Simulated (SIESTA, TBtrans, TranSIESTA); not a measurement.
# 1,7-heptanediamine between two Au chains: electron transport, part 4 of 6

The experiment to be met: break-junction conductances of alkanediamines with 2 to 8 carbon atoms on gold decay with β = 0.91 ± 0.03 per methylene group (Single-molecule circuits with well-defined molecular conductance (2006), arXiv cond-mat/0603281). Aim: the current through 1,7-heptanediamine between two Au chains as the bias grows, with the potential solved under bias. The current runs along the third cell vector; the first and last atoms are layers of the leads.

SIESTA 5.4.2, TranSIESTA 5.4.2 and TBtrans 5.4.2; PBE, numerical atomic orbitals (DZP), PseudoDojo norm-conserving files converted to PSML; Green functions with half-infinite leads (the session's first sound run).

So far, transmission at the Fermi level: step 4 (T(E) at 0 V) 7.5e-5; step 6 (bias 0.2 V) 6.7e-5; step 8 (bias 0.4 V) 7.0e-5.

**9. The open system under bias, case first run, bias 0.6 V**

This step: PBE, numerical atomic orbitals (DZP), PseudoDojo norm-conserving files converted to PSML; open system by non-equilibrium Green functions (TranSIESTA 5.4.2).

The bias moves on to 0.6 V from the last converged density.

DEV.fdf

```
SystemLabel DEV
NumberOfAtoms 37
NumberOfSpecies 4
%block ChemicalSpeciesLabel
  1 79 Au
  2 1 H
  3 7 N
  4 6 C
%endblock ChemicalSpeciesLabel
LatticeConstant 1.0 Ang
%block LatticeVectors
  10.609207 0.000000 0.000000
  0.000000 10.901549 0.000000
  0.000000 0.000000 36.694415
%endblock LatticeVectors
AtomicCoordinatesFormat Ang
%block AtomicCoordinatesAndAtomicSpecies
  5.304603 5.450774 1.300000 1
  5.304603 5.450774 3.900000 1
  5.304603 5.450774 6.500000 1
  5.304603 5.450774 9.100000 1
  5.304603 5.450774 11.700000 1
  6.297013 4.248689 12.539692 2
  4.991410 3.711702 13.356658 2
  5.729062 4.414882 13.369390 3
  7.012154 3.250004 14.544499 2
  7.357228 4.985526 14.547891 2
  6.551450 4.243836 14.561093 4
  5.702728 4.412083 15.820213 4
  5.234779 5.404705 15.822530 2
  4.891596 3.672938 15.824030 2
  7.359207 4.984150 17.084077 2
  6.549040 4.244782 17.084078 4
  7.016552 3.252577 17.084200 2
  4.892454 3.673131 18.347207 2
  5.702703 4.412372 18.347208 4
  5.235272 5.404585 18.347208 2
  7.016552 3.252575 19.610214 2
  6.549038 4.244781 19.610337 4
  7.359205 4.984149 19.610341 2
  4.891596 3.672930 20.870384 2
  5.234773 5.404698 20.871885 2
  5.702725 4.412078 20.874202 4
  6.551446 4.243832 22.133323 4
  7.357225 4.985522 22.146523 2
  7.012150 3.250000 22.149919 2
  5.729059 4.414881 23.325025 3
  4.991403 3.711704 23.337756 2
  6.297008 4.248685 24.154724 2
  5.304603 5.450774 24.994415 1
  5.304603 5.450774 27.594415 1
  5.304603 5.450774 30.194415 1
  5.304603 5.450774 32.794415 1
  5.304603 5.450774 35.394415 1
%endblock AtomicCoordinatesAndAtomicSpecies
XC.Functional GGA
XC.Authors PBE
PAO.BasisSize DZP
PAO.EnergyShift 0.01 Ry
PAO.SplitNorm 0.15
Mesh.Cutoff 300 Ry
ElectronicTemperature 300 K
Spin non-polarized
MaxSCFIterations 120
SCF.MustConverge true
SCF.DM.Tolerance 0.002
SCF.H.Tolerance 0.03 eV
TS.SCF.DM.Tolerance 0.0001
TS.SCF.H.Tolerance 3.675e-04 Ry
SCF.Mixer.Method Pulay
SCF.Mixer.Weight 0.1
SCF.Mixer.History 4
WriteMullikenPop 1
%block kgrid.MonkhorstPack
  1 0 0 0.0
  0 1 0 0.0
  0 0 5 0.0
%endblock kgrid.MonkhorstPack
%block TS.Elecs
  Left
  Right
%endblock TS.Elecs
%block TS.Elec.Left
  HS ELEC.TSHS
  DM-init bulk
  chemical-potential Left
  semi-inf-direction -A3
  electrode-position 1
  bulk true
  Eta 0.0001 eV
  Out-of-core true
  tbt.Out-of-core false
%endblock TS.Elec.Left
%block TS.Elec.Right
  HS ELEC.TSHS
  DM-init bulk
  chemical-potential Right
  semi-inf-direction +A3
  electrode-position end -1
  bulk true
  Eta 0.0001 eV
  Out-of-core true
  tbt.Out-of-core false
%endblock TS.Elec.Right
%block TS.ChemPots
  Left
  Right
%endblock TS.ChemPots
%block TS.ChemPot.Left
  mu V/2
  contour.eq
    begin
      C-Left
      T-Left
    end
%endblock TS.ChemPot.Left
%block TS.Contour.C-Left
  part circle
  from -130.0 eV + V/2 to -10 kT + V/2
  points 40
  method g-legendre
%endblock TS.Contour.C-Left
%block TS.Contour.T-Left
  part tail
  from prev to inf
  points 10
  method g-fermi
%endblock TS.Contour.T-Left
%block TS.ChemPot.Right
  mu -V/2
  contour.eq
    begin
      C-Right
      T-Right
    end
%endblock TS.ChemPot.Right
%block TS.Contour.C-Right
  part circle
  from -130.0 eV - V/2 to -10 kT - V/2
  points 40
  method g-legendre
%endblock TS.Contour.C-Right
%block TS.Contour.T-Right
  part tail
  from prev to inf
  points 10
  method g-fermi
%endblock TS.Contour.T-Right
TS.Elecs.Neglect.Principal true
TS.Contours.Eq.Pole 2.5 eV
%block TS.Contours.nEq
  neq
%endblock TS.Contours.nEq
%block TS.Contour.nEq.neq
  part line
  from -|V|/2 - 5 kT to |V|/2 + 5 kT
  delta 0.02 eV
  method mid-rule
%endblock TS.Contour.nEq.neq
SaveElectrostaticPotential true
DM.UseSaveDM true
SolutionMethod transiesta
TS.Voltage 0.6 eV
TS.SCF.dQ.Converge false
TS.Contours.nEq.Eta 0.005 eV
```

Started as:

```sh
OMP_NUM_THREADS=1 mpirun -n 4 siesta DEV.fdf > main.scf0.6.out
```

The program printed:

```text
[...]
initatomlists: Number of atoms, orbitals, and projectors:     37   397   412
siesta: k-grid: Number of k-points = 3
ts: Voltage                                         =    0.6000 Volts
Attempting to read DM, EDM from TSDE file... Succeeded...
InitMesh: MESH = 120 x 120 x 384 = 5529600
[...]
iscf     Eharris(eV)        E_KS(eV)     FreeEng(eV)     dDmax    Ef(eV) dHmax(eV)
[...]
ts-scf:    5   -49678.299170   -49678.292344   -49678.292344  0.000834 -5.095359  0.006062
ts-q:   131.419    56.557     0.414    56.557     0.415 -0.196E+00
[...]
ts-q:   131.419    56.557     0.414    56.557     0.415 -0.196E+00
ts-scf:    8   -49678.290878   -49678.290892   -49678.290892  0.000035 -5.095359  0.000521
[...]
SCF Convergence by DM+H criterion
max |DM_out - DM_in|         :     0.0000347680
max |H_out - H_in|      (eV) :     0.0005212128
     Q(TS) - Q(dev)          :    -0.1960047376
SCF cycle converged after 8 iterations
Total charge                  [Q]  :    245.80400
Excess charge                [dQ]  : -1.96005E-01
siesta:         Total =  -42285.766728
siesta:         Fermi =      -5.095359
dhscf: Vacuum level (max, mean) =    0.377210   -0.638062 eV
Job completed
```

It took 30 s on 4 MPI ranks of Arm Neoverse N1, shared host; peak memory 1.4 GiB.

Electrostatic, mean over the points within 1.5 Å of the atoms' projections. Table of potential energy less that at 0 V, bias 0.6 V by z:

| z (Å) | potential energy less that at 0 V, bias 0.6 V (eV) |
| --- | --- |
| 0 | 0.300 |
| 2 | 0.290 |
| 4 | 0.280 |
| 6 | 0.274 |
| 8 | 0.272 |
| 10 | 0.268 |
| 12 | 0.227 |
| 14 | 0.162 |
| 16 | 0.0851 |
| 18 | 0.0123 |
| 20 | -0.0605 |
| 22 | -0.135 |
| 24 | -0.207 |
| 26 | -0.260 |
| 28 | -0.272 |
| 30 | -0.274 |
| 32 | -0.279 |
| 34 | -0.288 |
| 36 | -0.298 |

The open region is not held to a fixed charge; it ends 0.20 electron under neutrality, which is much: levels can be shifted.

**10. Transmission and current under bias, case first run, bias 0.6 V**

This step: PBE, numerical atomic orbitals (DZP), PseudoDojo norm-conserving files converted to PSML; open system by non-equilibrium Green functions (TBtrans 5.4.2).

TBT.fdf

```
TS.Voltage 0.6 eV
%block TBT.k
  1 0 0 0.0
  0 1 0 0.0
  0 0 1 0.0
%endblock TBT.k
%block TBT.Contour.line
  from -2.0125 eV to 2.0125 eV
  delta 0.025 eV
  method mid-rule
%endblock TBT.Contour.line
TBT.T.Bulk true
TBT.DOS.Gf true
TBT.T.Eig 3
TBT.Elecs.Eta 0.0001 eV
TBT.DOS.A true
TBT.Current.Orb true
%include DEV.fdf
```

Started as:

```sh
OMP_NUM_THREADS=1 mpirun -n 4 tbtrans TBT.fdf > main.tbt0.6.out
```

The program printed:

```text
[set-up: chosen lines alone; mixer, timer, moment and ruler lines and repeats of a warning are left out throughout]
                           *  WELCOME TO TBtrans  *
reinit: Reading from file TBT.fdf
reinit: System Label: DEV
tbt: Number of transport k-points = 1
tbt: Electronic temperature (reference)             =  300.0000 K
tbt: Voltage                                        =    0.6000 Volts
tbt:           >> Electrodes <<
tbt: >> Left
tbt:   Chemical shift                               =    0.300000 eV
tbt:   Electronic temperature                       =  300.000000 K
[...]
tbt:   Electronic temperature                       =  300.000000 K
tbt:   Electrode self-energy imaginary Eta          =  0.1000E-03 eV
ts:              >> TBtrans contour <<
 Left principal cell is perfect!
 Right principal cell is perfect!
Region (31): [A]-device
  [ 4 -- 34 ]
  [ 1 -- 3 ]
  [ 4 -- 5 ]
  [ 35 -- 37 ]
  [ 33 -- 34 ]
Region (5): [TRI] device region
tbt: [memory] sum of electrode and sparse: 2.434 MB
tbt: Estimated file size of DEV.TBT.nc: 25.601 MB
[...]
Currents (ensure entire Fermi function window):
Left -> Right, V [V] / I [A]: 0.600000     V / 0.169700E-08 A
Left -> Right, V [V] / P [W]: 0.600000     V / -.587013E-09 W
```

The job ended after 3.3 s (4 MPI ranks; peak memory 0.25 GiB).

One spin; bias 0.6 V. Table of transmission by energy, zero at the mean Fermi level:

| energy (eV) | transmission |
| --- | --- |
| -2.000 | 0.00238 |
| -1.900 | 0.00212 |
| -1.800 | 0.00326 |
| -1.750 | 0.00370 |
| -1.700 | 0.00352 |
| -1.600 | 0.00223 |
| -1.500 | 0.00134 |
| -1.400 | 8.9e-4 |
| -1.300 | 6.0e-4 |
| -1.200 | 4.6e-4 |
| -1.100 | 3.7e-4 |
| -1.000 | 2.9e-4 |
| -0.900 | 2.5e-4 |
| -0.800 | 2.2e-4 |
| -0.700 | 1.8e-4 |
| -0.600 | 1.6e-4 |
| -0.500 | 1.3e-4 |
| -0.400 | 1.1e-4 |
| -0.300 | 1.1e-4 |
| -0.200 | 9.4e-5 |
| -0.100 | 8.3e-5 |
| 0.000 | 7.2e-5 |
| 0.100 | 6.0e-5 |
| 0.200 | 5.0e-5 |
| 0.300 | 4.9e-5 |
| 0.400 | 4.2e-5 |
| 0.500 | 3.7e-5 |
| 0.600 | 3.3e-5 |
| 0.700 | 2.9e-5 |
| 0.800 | 2.5e-5 |
| 0.900 | 2.3e-5 |
| 1.000 | 2.0e-5 |
| 1.100 | 1.8e-5 |
| 1.200 | 1.6e-5 |
| 1.300 | 1.5e-5 |
| 1.400 | 1.4e-5 |
| 1.500 | 1.2e-5 |
| 1.600 | 1.1e-5 |
| 1.700 | 1.0e-5 |
| 1.800 | 9.6e-6 |
| 1.900 | 8.9e-6 |
| 2.000 | 8.2e-6 |

The current is 3.39 nA for both spins, so I/V is 7.3e-5 G0. TBtrans prints one spin, half of that.

**11. Transmission and current under bias, case first run, bias 0.8 V**

The self-consistent run for this step, of the same form as before, is left out; it ended after 8 cycles with 0.20 electron out of balance.

Changes to TBT.fdf since step 10:

```diff
@@ -1,2 +1,2 @@
-TS.Voltage 0.6 eV
+TS.Voltage 0.8 eV
 %block TBT.k
```

Started as:

```sh
OMP_NUM_THREADS=1 mpirun -n 4 tbtrans TBT.fdf > main.tbt0.8.out
```

The program printed:

```text
[set-up: chosen lines alone; mixer, timer, moment and ruler lines and repeats of a warning are left out throughout]
                           *  WELCOME TO TBtrans  *
reinit: Reading from file TBT.fdf
reinit: System Label: DEV
tbt: Number of transport k-points = 1
tbt: Electronic temperature (reference)             =  300.0000 K
tbt: Voltage                                        =    0.8000 Volts
tbt:           >> Electrodes <<
tbt: >> Left
tbt:   Chemical shift                               =    0.400000 eV
tbt:   Electronic temperature                       =  300.000000 K
[...]
tbt:   Electronic temperature                       =  300.000000 K
tbt:   Electrode self-energy imaginary Eta          =  0.1000E-03 eV
ts:              >> TBtrans contour <<
 Left principal cell is perfect!
 Right principal cell is perfect!
Region (31): [A]-device
  [ 4 -- 34 ]
  [ 1 -- 3 ]
  [ 4 -- 5 ]
  [ 35 -- 37 ]
  [ 33 -- 34 ]
Region (5): [TRI] device region
tbt: [memory] sum of electrode and sparse: 2.434 MB
tbt: Estimated file size of DEV.TBT.nc: 25.601 MB
[...]
Currents (ensure entire Fermi function window):
Left -> Right, V [V] / I [A]: 0.800000     V / 0.228151E-08 A
Left -> Right, V [V] / P [W]: 0.800000     V / -.108432E-08 W
```

It took 3.3 s on 4 MPI ranks; peak memory 0.25 GiB.

One spin; bias 0.8 V. Transmission against energy, zero at the mean Fermi level:

| energy (eV) | transmission |
| --- | --- |
| -2.000 | 0.00554 |
| -1.900 | 0.00130 |
| -1.800 | 0.00155 |
| -1.700 | 0.00256 |
| -1.650 | 0.00279 |
| -1.600 | 0.00255 |
| -1.500 | 0.00164 |
| -1.400 | 9.8e-4 |
| -1.300 | 6.7e-4 |
| -1.200 | 5.0e-4 |
| -1.100 | 3.8e-4 |
| -1.000 | 3.1e-4 |
| -0.900 | 2.6e-4 |
| -0.800 | 2.2e-4 |
| -0.700 | 1.9e-4 |
| -0.600 | 1.5e-4 |
| -0.500 | 1.2e-4 |
| -0.400 | 1.2e-4 |
| -0.300 | 1.0e-4 |
| -0.200 | 9.1e-5 |
| -0.100 | 8.1e-5 |
| 0.000 | 7.1e-5 |
| 0.100 | 6.2e-5 |
| 0.200 | 5.2e-5 |
| 0.300 | 4.4e-5 |
| 0.400 | 4.3e-5 |
| 0.500 | 3.7e-5 |
| 0.600 | 3.3e-5 |
| 0.700 | 2.9e-5 |
| 0.800 | 2.6e-5 |
| 0.900 | 2.3e-5 |
| 1.000 | 2.0e-5 |
| 1.100 | 1.8e-5 |
| 1.200 | 1.7e-5 |
| 1.300 | 1.5e-5 |
| 1.400 | 1.4e-5 |
| 1.500 | 1.2e-5 |
| 1.600 | 1.1e-5 |
| 1.700 | 1.0e-5 |
| 1.800 | 9.7e-6 |
| 1.900 | 8.9e-6 |
| 2.000 | 8.2e-6 |

The current is 4.56 nA for both spins, so I/V is 7.4e-5 G0. TBtrans prints one spin, half of that. By hand: Landauer's sum over the window from -0.4 to 0.4 eV: T at five even points is 1.2e-4, 9.1e-5, 7.1e-5, 5.2e-5, 4.3e-5, Simpson's rule gives a mean of 7.3e-5, and I ≈ 77.48 µS × 7.3e-5 × 0.8 V = 4.54 nA, with sharp Fermi edges.

**12. Transmission and current under bias, case first run, bias 1 V**

The self-consistent run for this step, of the same form as before, is left out; it ended after 8 cycles with 0.20 electron out of balance.

Changes to TBT.fdf since step 11:

```diff
@@ -1,2 +1,2 @@
-TS.Voltage 0.8 eV
+TS.Voltage 1.0 eV
 %block TBT.k
```

Started as:

```sh
OMP_NUM_THREADS=1 mpirun -n 4 tbtrans TBT.fdf > main.tbt1.out
```

The program printed:

```text
[set-up: chosen lines alone; mixer, timer, moment and ruler lines and repeats of a warning are left out throughout]
                           *  WELCOME TO TBtrans  *
reinit: Reading from file TBT.fdf
reinit: System Label: DEV
tbt: Number of transport k-points = 1
tbt: Electronic temperature (reference)             =  300.0000 K
tbt: Voltage                                        =    1.0000 Volts
tbt:           >> Electrodes <<
tbt: >> Left
tbt:   Chemical shift                               =    0.500000 eV
tbt:   Electronic temperature                       =  300.000000 K
[...]
tbt:   Electronic temperature                       =  300.000000 K
tbt:   Electrode self-energy imaginary Eta          =  0.1000E-03 eV
ts:              >> TBtrans contour <<
 Left principal cell is perfect!
 Right principal cell is perfect!
Region (31): [A]-device
  [ 4 -- 34 ]
  [ 1 -- 3 ]
  [ 4 -- 5 ]
  [ 35 -- 37 ]
  [ 33 -- 34 ]
Region (5): [TRI] device region
tbt: [memory] sum of electrode and sparse: 2.434 MB
tbt: Estimated file size of DEV.TBT.nc: 25.601 MB
[...]
Currents (ensure entire Fermi function window):
Left -> Right, V [V] / I [A]:  1.00000     V / 0.287683E-08 A
Left -> Right, V [V] / P [W]:  1.00000     V / -.175606E-08 W
```

Run time: 3.3 s. Hardware: 4 MPI ranks; peak memory 0.25 GiB.

One spin; bias 1 V. Transmission against energy, zero at the mean Fermi level:

energy (eV), log10 transmission and a bar from the least value:
```
   -2.000       -2.8 ##################
   -1.950       -1.2 ##############################
   -1.900       -2.7 ###################
   -1.800       -3.0 ################
   -1.700       -2.9 #################
   -1.600       -2.7 ###################
   -1.500       -2.7 ##################
   -1.400       -2.9 #################
   -1.300       -3.1 ###############
   -1.200       -3.3 ##############
   -1.100       -3.4 #############
   -1.000       -3.5 #############
   -0.900       -3.6 ############
   -0.800       -3.6 ###########
   -0.700       -3.7 ##########
   -0.600       -3.8 ##########
   -0.500       -3.9 #########
   -0.400       -3.9 #########
   -0.300       -4.0 #########
   -0.200       -4.1 ########
   -0.100       -4.1 ########
    0.000       -4.2 #######
    0.100       -4.2 #######
    0.200       -4.3 ######
    0.300       -4.3 ######
    0.400       -4.4 #####
    0.500       -4.4 #####
    0.600       -4.5 #####
    0.700       -4.5 ####
    0.800       -4.6 ####
    0.900       -4.6 ####
    1.000       -4.7 ###
    1.100       -4.7 ###
    1.200       -4.8 ##
    1.300       -4.8 ##
    1.400       -4.9 ##
    1.500       -4.9 #
    1.600       -4.9 #
    1.700       -5.0 #
    1.800       -5.0 #
    1.900       -5.0 
    2.000       -5.1
```

The current is 5.75 nA for both spins, so I/V is 7.4e-5 G0. TBtrans prints one spin, half of that. By hand: Landauer's sum over the window from -0.5 to 0.5 eV: T at five even points is 1.3e-4, 9.8e-5, 6.9e-5, 5.0e-5, 3.8e-5, Simpson's rule gives a mean of 7.5e-5, and I ≈ 77.48 µS × 7.5e-5 × 1 V = 5.83 nA, with sharp Fermi edges.

**13. The I-V curve, case first run**

This step: PBE, numerical atomic orbitals (DZP), PseudoDojo norm-conserving files converted to PSML; open system by non-equilibrium Green functions (SIESTA post-processed).

The currents of all voltages are gathered, beside the estimate that a fixed zero-bias T(E) would give.

Table of current through one cell, both spins by bias:

| bias (V) | self-consistent (nA) | from the zero-bias transmission (nA) |
| --- | --- | --- |
| 0.000 | 0 | 0 |
| 0.200 | 1.09 | 1.14 |
| 0.400 | 2.24 | 2.19 |
| 0.600 | 3.39 | 3.36 |
| 0.800 | 4.56 | 4.64 |
| 1.000 | 5.75 | 6.00 |

**14. Self-consistent junction under bias, case bias reversed, bias -0.2 V**

This step: PBE, numerical atomic orbitals (DZP), PseudoDojo norm-conserving files converted to PSML; open system by non-equilibrium Green functions (TranSIESTA 5.4.2).

The bias is reversed, starting again from a zero-bias density: -0.2 V.

Changes to DEV.fdf since step 9:

```diff
@@ -162,3 +162,3 @@
 SolutionMethod transiesta
-TS.Voltage 0.6 eV
+TS.Voltage -0.2 eV
 TS.SCF.dQ.Converge false
```

Started as:

```sh
OMP_NUM_THREADS=1 mpirun -n 4 siesta DEV.fdf > reverse.scf-0.2.out
```

The program printed:

```text
[...]
initatomlists: Number of atoms, orbitals, and projectors:     37   397   412
siesta: k-grid: Number of k-points = 3
ts: Voltage                                         =   -0.2000 Volts
Attempting to read DM, EDM from TSDE file... Succeeded...
InitMesh: MESH = 120 x 120 x 384 = 5529600
[...]
iscf     Eharris(eV)        E_KS(eV)     FreeEng(eV)     dDmax    Ef(eV) dHmax(eV)
[...]
ts-scf:    5   -49678.302375   -49678.295328   -49678.295328  0.000799 -5.095359  0.005793
ts-q:   131.419    56.557     0.414    56.557     0.414 -0.196E+00
[...]
ts-q:   131.419    56.557     0.414    56.557     0.414 -0.196E+00
ts-scf:    8   -49678.293604   -49678.293638   -49678.293638  0.000013 -5.095359  0.000556
[...]
SCF Convergence by DM+H criterion
max |DM_out - DM_in|         :     0.0000133751
max |H_out - H_in|      (eV) :     0.0005562419
     Q(TS) - Q(dev)          :    -0.1963237403
SCF cycle converged after 8 iterations
Total charge                  [Q]  :    245.80368
Excess charge                [dQ]  : -1.96324E-01
siesta:         Total =  -42285.769473
siesta:         Fermi =      -5.095359
dhscf: Vacuum level (max, mean) =    0.177138   -0.638424 eV
Job completed
```

Elapsed: 29 s, on 4 MPI ranks; peak memory 1.5 GiB.

Electrostatic, mean over the points within 1.5 Å of the atoms' projections. Potential energy less that at 0 V, bias -0.2 V against z:

| z (Å) | potential energy less that at 0 V, bias -0.2 V (eV) |
| --- | --- |
| 0 | -0.100 |
| 1 | -0.0982 |
| 2 | -0.0966 |
| 3 | -0.0949 |
| 4 | -0.0934 |
| 5 | -0.0920 |
| 6 | -0.0911 |
| 7 | -0.0909 |
| 8 | -0.0901 |
| 9 | -0.0901 |
| 10 | -0.0888 |
| 11 | -0.0839 |
| 12 | -0.0752 |
| 13 | -0.0656 |
| 14 | -0.0539 |
| 15 | -0.0409 |
| 16 | -0.0282 |
| 17 | -0.0160 |
| 18 | -0.00399 |
| 19 | 0.00812 |
| 20 | 0.0203 |
| 21 | 0.0327 |
| 22 | 0.0454 |
| 23 | 0.0583 |
| 24 | 0.0694 |
| 25 | 0.0787 |
| 26 | 0.0872 |
| 27 | 0.0907 |
| 28 | 0.0910 |
| 29 | 0.0914 |
| 30 | 0.0916 |
| 31 | 0.0920 |
| 32 | 0.0930 |
| 33 | 0.0944 |
| 34 | 0.0960 |
| 35 | 0.0976 |
| 36 | 0.0993 |

The open region is not held to a fixed charge; it ends 0.20 electron under neutrality, which is much: levels can be shifted.

[end of part 4 of 6]

[Logs are printed without paths, hosts, clocks, repeated set-up lines and the standing remarks that a program may print on its own settings, such as how far it seeks lower states.]

[Hosts, paths, dates, database ids (printed as entryN), source tags and the programs' standing remarks are cut or masked in the printed files.]

[The hand estimate by Mott's formula is printed only where it lies within 25 % of the full integral.]
